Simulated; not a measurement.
## GdAg2: which magnetic order is lowest

Does GdAg2 prefer parallel or opposed moments?

Method: PBEsol; plane-wave spin-polarised DFT, collinear, default PAW files, self-consistent single point.

Most raw output is cut from this account.

In doubt: couplings from runs with rigid moments are approximate, which bears on exchange couplings and what follows from them.

## (1) Starting point

The structure is tetragonal, space group I4/mmm (No. 139). The conventional cell has a = 3.743 Å, b = 3.743 Å, c = 9.352 Å, α = 90.00°, β = 90.00°, γ = 90.00°. Nearest to Gd lie 10 Ag at 3.06 to 3.10 Å. Nearest to Ag lie 5 Ag at 3.01 to 3.24 Å and 5 Gd at 3.06 to 3.10 Å. Farther neighbours are not listed.

## (2) Start 1: ferro +

The first start has every moment pointing the same way.

The input, input.yaml:

```yaml
crystal:
  lattice:
    - [-1.8715, 1.8715, 4.676]
    - [1.8715, -1.8715, 4.676]
    - [1.8715, 1.8715, -4.676]
  atoms:
    - { symbol: Gd, position: [0.0, 0.0, 0.0], spin: 7.0 }
    - { symbol: Ag, position: [0.327, 0.327, 0.0] }
    - { symbol: Ag, position: [0.673, 0.673, 0.0] }
magnetization:
  spin_polarized: true
kpoints:
  mp_grid: { grid: [14, 14, 14] }
hamiltonian:
  xc: pbesol
scf:
  occupations: { method: fermi_dirac, width: 0.1 }
  lower_state_search: "off"
checkpoint:
  write: ground.run
  compress: false
  write_wavefunctions: false
  write_every: 100000
```

The run is started by

```bash
dft run input.yaml --threads 2 --pin off --max-ram 5120MiB --backend cpu --events-out ev --progress --plain --runs-dir out
```

The job ended after 36 s (2 threads of Arm Neoverse V2, shared host; peak memory 0.91 GiB; 67 s of CPU time).

Site moment by atom:

| atom | site moment (μB) |
| --- | --- |
| Gd1 | 6.95 |
| Ag2 | 0.00 |
| Ag3 | 0.00 |

The run ends ferromagnetic, with moments up to 6.95 μB.

## (3) Start 2: antiferro q=(1/2,1/2,1/2) +−

Wavevectors q are in fractions of the reciprocal vectors of the first cell as typed.

Opposed moments come next; the k mesh has the same density, so that energies compare.

The cell is doubled to 6 atoms to hold this order.

input.yaml, the sections that differ from step 2:

```yaml
crystal:
  lattice:
    - [-3.743, 3.743, 9.352]
    - [0.0, 0.0, 9.352]
    - [0.0, 3.743, 0.0]
  atoms:
    - { symbol: Gd, position: [0.0, 0.0, 0.0], spin: 7.0 }
    - { symbol: Gd, position: [0.5, 0.0, 0.0], spin: -7.0 }
    - { symbol: Ag, position: [0.0, 0.327, 0.0] }
    - { symbol: Ag, position: [0.5, 0.327, 0.0] }
    - { symbol: Ag, position: [0.0, 0.673, 0.0] }
    - { symbol: Ag, position: [0.5, 0.673, 0.0] }
kpoints:
  mp_grid: { grid: [7, 14, 14] }
# magnetization, hamiltonian, scf, checkpoint: as in step 2
```

It took 57 s on 2 threads; peak memory 1.6 GiB.

Site moment by atom:

| atom | site moment (μB) |
| --- | --- |
| Gd1 | 6.96 |
| Gd2 | -6.96 |
| Ag3 | 0.00 |
| Ag4 | 0.00 |
| Ag5 | 0.00 |
| Ag6 | 0.00 |

The run ends antiferromagnetic, with moments up to 6.96 μB, 0.168 meV an atom below the first run in free energy.

## (4) Start 3: antiferro q=(0,0,1/2) +−

A self-consistent run from these starting moments shows which magnetic state they lead to.

The cell is doubled to 6 atoms to hold this order.

This run holds the same structure in another cell (a 10.746 → 5.373 Å, b 9.352 → 5.373 Å, c 3.743 → 10.746 Å, α 90.0 → 139.2°, β 69.6 → 139.2°, γ 29.5 → 59.0°).

input.yaml, the sections that differ from step 3:

```yaml
crystal:
  lattice:
    - [-1.8715, 1.8715, 4.676]
    - [1.8715, -1.8715, 4.676]
    - [3.743, 3.743, -9.352]
  atoms:
    - { symbol: Gd, position: [0.0, 0.0, 0.0], spin: 7.0 }
    - { symbol: Gd, position: [0.0, 0.0, 0.5], spin: -7.0 }
    - { symbol: Ag, position: [0.327, 0.327, 0.0] }
    - { symbol: Ag, position: [0.327, 0.327, 0.5] }
    - { symbol: Ag, position: [0.673, 0.673, 0.0] }
    - { symbol: Ag, position: [0.673, 0.673, 0.5] }
kpoints:
  mp_grid: { grid: [14, 14, 7] }
# magnetization, hamiltonian, scf, checkpoint: as in step 3
```

Wall time 99 s (2 threads); peak memory 2.3 GiB; 3.1 min of CPU time.

Site moment by atom:

| atom | site moment (μB) |
| --- | --- |
| Gd1 | 6.98 |
| Gd2 | -6.98 |
| Ag3 | 0.00 |
| Ag4 | 0.00 |
| Ag5 | 0.00 |
| Ag6 | 0.00 |

The run ends antiferromagnetic, with moments up to 6.98 μB, 1.95 meV an atom below the first run in free energy.

## (5) Order 4, typed as antiferro q=(0,1/2,0) +−

The density is converged from the given moments; the state reached depends on that start.

The cell is doubled to 6 atoms to hold this order.

This run holds the same structure in another cell (b 5.373 → 10.746 Å, c 10.746 → 5.373 Å).

input.yaml, the sections that differ from step 4:

```yaml
crystal:
  lattice:
    - [-1.8715, 1.8715, 4.676]
    - [3.743, -3.743, 9.352]
    - [1.8715, 1.8715, -4.676]
  atoms:
    - { symbol: Gd, position: [0.0, 0.0, 0.0], spin: 7.0 }
    - { symbol: Gd, position: [0.0, 0.5, 0.0], spin: -7.0 }
    - { symbol: Ag, position: [0.327, 0.1635, 0.0] }
    - { symbol: Ag, position: [0.327, 0.6635, 0.0] }
    - { symbol: Ag, position: [0.673, 0.3365, 0.0] }
    - { symbol: Ag, position: [0.673, 0.8365, 0.0] }
kpoints:
  mp_grid: { grid: [14, 7, 14] }
# magnetization, hamiltonian, scf, checkpoint: as in step 4
```

Wall time 2.7 min (2 threads); peak memory 3.4 GiB; 5.1 min of CPU time.

The run ends antiferromagnetic, with moments up to 6.97 μB, 1.15 meV an atom below the first run in free energy.

## (6) Energies of the orders

Lowest of the starts tried; no proof of the ground state. Ranking, by row:

| typed order | final state | order kept | energy over the lowest (meV an atom) | energy (meV a magnetic atom) | largest moment (μB) | net moment (μB a cell) | atoms |
| --- | --- | --- | --- | --- | --- | --- | --- |
| antiferro q=(0,0,1/2) +- | antiferromagnetic | yes | 0 | 0 | 6.976 | 0 | 6 |
| antiferro q=(0,1/2,0) +- | antiferromagnetic | yes | 0.796 | 2.388 | 6.972 | 0 | 6 |
| antiferro q=(1/2,1/2,1/2) +- | antiferromagnetic | yes | 1.782 | 5.346 | 6.958 | 0 | 6 |
| ferro + | ferromagnetic | yes | 1.95 | 5.851 | 6.954 | 7.098 | 3 |

## (7) Do the couplings give these energies?

Couplings from a run on the lowest state (rigid moments), the nearest shells, then any above a tenth of the largest J:

| pair | distance (Å) | mean J (meV) | range within the shell (meV) |
| --- | --- | --- | --- |
| Gd–Gd | 3.74 | -0.555 | 0 |
| Gd–Gd | 5.29 | -0.141 | 0.032 |
| Gd–Gd | 5.37 | -0.109 | 0.020 |
| Gd–Gd | 7.49 | 0.118 | 0 |
| Gd–Gd | 7.54 | -0.0671 | 0.0067 |
| Gd–Gd | 8.37 | -0.0267 | 0 |
| Gd–Gd | 9.21 | 0.152 | 0.0092 |
| Gd–Gd | 9.35 | 0.189 | 0 |

With E = −Σ J e·e over ordered pairs, summed pair by pair out to 11.87 Å, the orders cost (meV a magnetic atom):

| typed order | self-consistent | from the couplings |
| --- | --- | --- |
| antiferro q=(0,0,1/2) +- | 0.0 | 0.0 |
| antiferro q=(0,1/2,0) +- | 2.4 | 2.9 |
| antiferro q=(1/2,1/2,1/2) +- | 5.3 | 5.8 |
| ferro + | 5.9 | 6.5 |

## (8) Summary of results

| Property | Result |
| --- | --- |
| lowest state found | antiferromagnetic (typed antiferro q=(0,0,1/2) +−) |
| largest site moment in that state | 6.98 μB |
| net moment a cell in that state | 0 μB |
| next state | antiferromagnetic, 2.39 meV a magnetic atom higher |

What this shows: Of the runs that finished, the antiferromagnetic state from the start «antiferro q=(0,0,1/2) +−» lies lowest, with moments up to 6.98 μB, 2.4 meV a magnetic atom below the next, another antiferromagnetic state. The moments on Gd change by no more than 1 % between the orders, so they keep their size. The couplings rank the orders as the self-consistent runs do; the largest miss is 0.662 meV, on an order at 5.85 meV. These are free energies at a smearing of 0.1 eV; extrapolated to zero width the step to the next state is 4.00 meV a magnetic atom.

What this leaves open: Only free energies at a smearing of 0.1 eV are compared; with states at the Fermi level the differences shift at zero width. Only 4 distinct end states were reached, which is no proof of the ground state: further patterns and wavevectors are not in the ranking. The cell is a database entry; whether it is the phase that this substance takes at low temperature was not checked, so the results belong to this structure alone. The program's own search for lower states was off in the run that this rests on. Without a U the 4f levels lie too near the Fermi level, which distorts moments, couplings and any orbital moment. The 4f shell is half filled, so it carries no orbital moment to first order.

[Logs and program files are shortened in this print: banners, set-up blocks, solver, clock and traceback lines can be left out without a mark of their own.]

[Logs are printed without paths, hosts, clocks, repeated set-up lines and the standing remarks that a program may print on its own settings, such as how far it seeks lower states.]

[Hosts, paths, dates, database ids (printed as entryN), source tags and the programs' standing remarks are cut or masked in the printed files.]

[Where a cell is said to come from a database of computed structures, the database is the Materials Project.]
